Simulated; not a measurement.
# G0W0 on several functionals: GaSb (F-43m)

Aim: G0W0 for GaSb (F-43m) on several starting functionals, at one mesh, band count and screening cutoff.

Method: G0W0 on several functionals, plane waves, PAW.

Report form: the programs' logs are mostly left out.

The database entry behind the starting cell differs from later determinations by our own check (about 0.4 % long), so it need not match the best structure at ambient conditions.

In doubt: masses and optical values from hybrid runs of this build are listed as unsure (steps 3, 4, 5), which bears on the screening that GW takes from such a start.

## (1) The structure

Symmetry: F-43m, No. 216, cubic system. Conventional cell: a = 6.118 Å, b = 6.118 Å, c = 6.118 Å, α = 90.00°, β = 90.00°, γ = 90.00°. Nearest to Ga lie 4 Sb at 2.65 Å. Nearest to Sb lie 4 Ga at 2.65 Å. Farther neighbours are not listed.

The cell and positions come from the Crystallography Open Database and are kept as given unless a step says otherwise. Spin-orbit coupling is left out unless a step names it.

## (2) G0W0 on r2SCAN

Now the one-shot GW correction: screening in the RPA, then the self-energy of the levels asked for. This step takes PAW set soft_1 files.

This step: G0W0 on r2SCAN, plane waves, PAW; PAW set soft_1.

File input.yaml:

```yaml
crystal:
  lattice:
    - [0.0, 3.059, 3.059]
    - [3.059, 0.0, 3.059]
    - [3.059, 3.059, 0.0]
  atoms:
    - { symbol: Ga, position: [0.0, 0.0, 0.0] }
    - { symbol: Sb, position: [0.25, 0.25, 0.25] }
kpoints:
  mp_grid: { grid: [4, 4, 4] }
hamiltonian:
  xc: r2scan
  pseudopotentials: { kind: paw, paw: { folder: soft_1 } }
scf:
  occupations: { method: fixed }
gw:
  n_empty_bands: 129
  ecut_chi: 100
  qp_bands: [v2, c2]
  qp_kpoints: band_edges
  screening: { model: contour_deformation }
```

The run is started by

```bash
dft run input.yaml --threads 3 --pin off --max-ram 92160MiB --backend cuda --events-out ev --progress --plain --runs-dir out --devices 1 --max-vram 13GiB
```

Wall time 15 s (1 × NVIDIA H100 80GB HBM3 (shared by 6 runs) with 3 threads of AMD EPYC 7R13 (Zen 3), shared host); peak memory 1.2 GiB; 6.6 s of CPU time.

This step gave:

| Item | Value |
| --- | --- |
| bands summed | 143 |
| RPA ε∞ on this mesh (eigenvalues) | 154.4, 154.4, 154.4 |
| plane waves in the screening matrix | 137 |
| q-points in the mesh | 64 |
| G0W0 gap on the mesh | 0.9389 eV |
| k of the valence top | 0, 0, 0 |
| k of the conduction bottom | 0, 0, 0 |
| starting gap on the mesh | 0.4703 eV |
| Z at the valence top | 0.7676 |
| Z at the conduction bottom | 0.7707 |
| least direct G0W0 gap on the computed points | 0.9389 eV |

The gap on the mesh goes from 0.47 eV to 0.94 eV, a correction of +0.47 eV. Between the two edge states, bare exchange in place of the xc potential would open the gap by 5.47 eV, and correlation takes back 5.00 eV.

## (3) G0W0 on HSE06

One-shot GW remembers its start. Another functional's orbitals and levels show by how much.

This step: G0W0 on HSE06, plane waves, PAW; PAW set soft_1.

input.yaml: that of step 2 with these lines changed.

```diff
@@ -11,3 +11,3 @@
 hamiltonian:
-  xc: r2scan
+  xc: hse06
   pseudopotentials: { kind: paw, paw: { folder: soft_1 } }
```

Wall time 25 s (1 × NVIDIA H100 80GB HBM3 (shared by 6 runs) with 3 threads); peak memory 1.2 GiB; 23 s of CPU time.

Numbers from this step:

```yaml
bands_summed: 143
rpa_eps_infinity_on_this_mesh_eigenvalues: 42.17, 42.17, 42.17
plane_waves_in_the_screening_matrix: 137
q_points_in_the_mesh: 64
g0w0_gap_on_the_mesh: 1.115 eV
k_of_the_valence_top: 0, 0, 0
k_of_the_conduction_bottom: 0, 0, 0
starting_gap_on_the_mesh: 0.8848 eV
z_at_the_valence_top: 0.7801
z_at_the_conduction_bottom: 0.7833
least_direct_g0w0_gap_on_the_computed_points: 1.115 eV
```

Against the run with 4×4×4 mesh, 129 empty bands, screening to 100 eV, PAW set soft_1 files on r2SCAN, the gap moves by +0.18 eV, while the start moved by +0.41 eV.

## (4) G0W0 on PBE0

This step: G0W0 on PBE0, plane waves, PAW; PAW set soft_1.

input.yaml: that of step 3 with these lines changed.

```diff
@@ -11,3 +11,3 @@
 hamiltonian:
-  xc: hse06
+  xc: pbe0
   pseudopotentials: { kind: paw, paw: { folder: soft_1 } }
```

Run time: 27 s. Hardware: 1 × NVIDIA H100 80GB HBM3 (shared by 6 runs) with 3 threads; peak memory 1.2 GiB; 21 s of CPU time.

Numbers from this step:

| Quantity | Value |
| --- | --- |
| bands summed | 143 |
| RPA ε∞ on this mesh (eigenvalues) | 23.85, 23.85, 23.85 |
| plane waves in the screening matrix | 137 |
| G0W0 gap on the mesh | 1.279 eV |
| k of the valence top | 0, 0, 0 |
| k of the conduction bottom | 0, 0, 0 |
| starting gap on the mesh | 1.521 eV |
| least direct G0W0 gap on the computed points | 1.279 eV |

Against the run with 4×4×4 mesh, 129 empty bands, screening to 100 eV, PAW set soft_1 files on HSE06, the gap moves by +0.16 eV, while the start moved by +0.64 eV.

## (5) G0W0 on Hartree-Fock

This step: G0W0 on Hartree-Fock, plane waves, PAW; PAW set soft_1.

input.yaml: that of step 4 with these lines changed.

```diff
@@ -11,3 +11,3 @@
 hamiltonian:
-  xc: pbe0
+  xc: hf
   pseudopotentials: { kind: paw, paw: { folder: soft_1 } }
```

Wall time 26 s (1 × NVIDIA H100 80GB HBM3 (shared by 6 runs) with 3 threads); peak memory 1.2 GiB.

This step gave:

```
bands summed                                 : 143
RPA ε∞ on this mesh (eigenvalues)            : 4.803, 4.803, 4.803
plane waves in the screening matrix          : 137
G0W0 gap on the mesh                         : 2.611 eV
k of the valence top                         : 0, 0, 0
k of the conduction bottom                   : 0, 0, -0.5
starting gap on the mesh                     : 6.267 eV
least direct G0W0 gap on the computed points : 2.805 eV
```

Against the run with 4×4×4 mesh, 129 empty bands, screening to 100 eV, PAW set soft_1 files on PBE0, the gap moves by +1.33 eV, while the start moved by +4.75 eV.

## (6) The starts together

All on the 4×4×4 mesh with 129 empty bands and screening to 100 eV. Times are wall times on 1 × NVIDIA H100 80GB HBM3 (shared by 6 runs) with 3 threads of AMD EPYC 7R13 (Zen 3), shared host, good to a factor of about two.

| start | starting gap (eV) | shift (eV) | G0W0 gap (eV) | RPA ε∞ (harmonic mean) | Z (valence, conduction) | time |
| --- | --- | --- | --- | --- | --- | --- |
| r2SCAN | 0.47 | +0.47 | 0.94 | 154.44 | 0.77, 0.77 | 15 s |
| HSE06 | 0.88 | +0.23 | 1.12 | 42.17 | 0.78, 0.78 | 25 s |
| PBE0 | 1.52 | −0.24 | 1.28 | 23.85 | 0.80, 0.80 | 27 s |
| Hartree-Fock | 6.27 | −3.66 | 2.61 | 4.80 | 0.87, 0.87 | 26 s |

How the two edges are built up, in eV (the quasiparticle level is the starting level plus Σx plus Σc less Vxc):

| run | edge | start | Σx | Σc | Vxc | Z | QP |
| --- | --- | --- | --- | --- | --- | --- | --- |
| r2SCAN | valence top | 7.66 | -15.66 | 1.02 | -14.41 | 0.77 | 7.43 |
| r2SCAN | conduction bottom | 8.13 | -11.65 | -3.98 | -15.87 | 0.77 | 8.37 |
| HSE06 | valence top | 7.49 | -15.53 | 0.98 | -14.43 | 0.78 | 7.36 |
| HSE06 | conduction bottom | 8.37 | -11.42 | -3.93 | -15.46 | 0.78 | 8.48 |
| PBE0 | valence top | 7.16 | -15.55 | 0.92 | -14.75 | 0.80 | 7.29 |
| PBE0 | conduction bottom | 8.68 | -11.40 | -3.86 | -15.15 | 0.80 | 8.57 |
| Hartree-Fock | valence top | 6.20 | -15.48 | 0.86 | -15.39 | 0.87 | 6.96 |
| Hartree-Fock | conduction bottom | 12.47 | -8.21 | -2.96 | -8.29 | 0.87 | 9.58 |

For a hybrid start, Vxc holds its share of exact exchange.

## (7) Results

| Quantity | Value |
| --- | --- |
| G0W0@r2SCAN | 0.94 eV (start 0.47 eV) |
| G0W0@HSE06 | 1.12 eV (start 0.88 eV) |
| G0W0@PBE0 | 1.28 eV (start 1.52 eV) |
| G0W0@Hartree-Fock | 2.61 eV (start 6.27 eV) |
| known limits | not at the basis limit; mesh may overstate the screening; screening runs away on this mesh; no spin-orbit coupling; coarse k mesh |

In words: The starting gaps span 5.80 eV and the G0W0 gaps 1.67 eV. Between r2SCAN and Hartree-Fock, 1.67 eV of the 5.80 eV survives, 29 %. On PBE0 and Hartree-Fock the correction is negative: that start lies above its own G0W0 value. The smallest correction, +0.23 eV, is on HSE06, the start nearest to reproducing itself, though another is as near within the errors. Bands and cutoff are finite, so the gap is not at the basis limit. The miss can reach some tenths of an eV and take either sign; the mesh is an error of its own. The 4×4×4 mesh is coarse for this cell (its supercell is 17 Å along the shortest edge). The RPA ε∞ on it, from the r2SCAN start, is 154.44; such meshes misread the long-range screening, most where the gap is narrow. The program warns that the mesh is coarse for exact exchange, which bears on the hybrid start's gap. For the HSE06 start: The RPA ε∞ on this mesh reaches over 25; with a narrow direct gap a coarse mesh can overstate it, and the correction is then too small. For the r2SCAN start: On this mesh the RPA ε∞ passes 90, more than nearly any semiconductor shows; a coarse mesh does this where one point with a narrow direct gap carries much weight. The screening is then too strong, and the G0W0 gap should not be taken as the material's. The many-body steps are scalar-relativistic: spin-orbit coupling is not in them.

[Paths, hosts, dates, memory and timing lines, banners, echoed tables and standing remarks are left out of the program output.]

[Logs are printed without paths, hosts, clocks, repeated set-up lines and the standing remarks that a program may print on its own settings, such as how far it seeks lower states.]

[Runs of the session that timed out or met a known fault of the program may be left out.]

[Cells called generated may have been cut or substituted from an entry of the Crystallography Open Database or the Materials Project.]

[Hosts, paths, dates, database ids (printed as entryN), source tags and the programs' standing remarks are cut or masked in the printed files.]
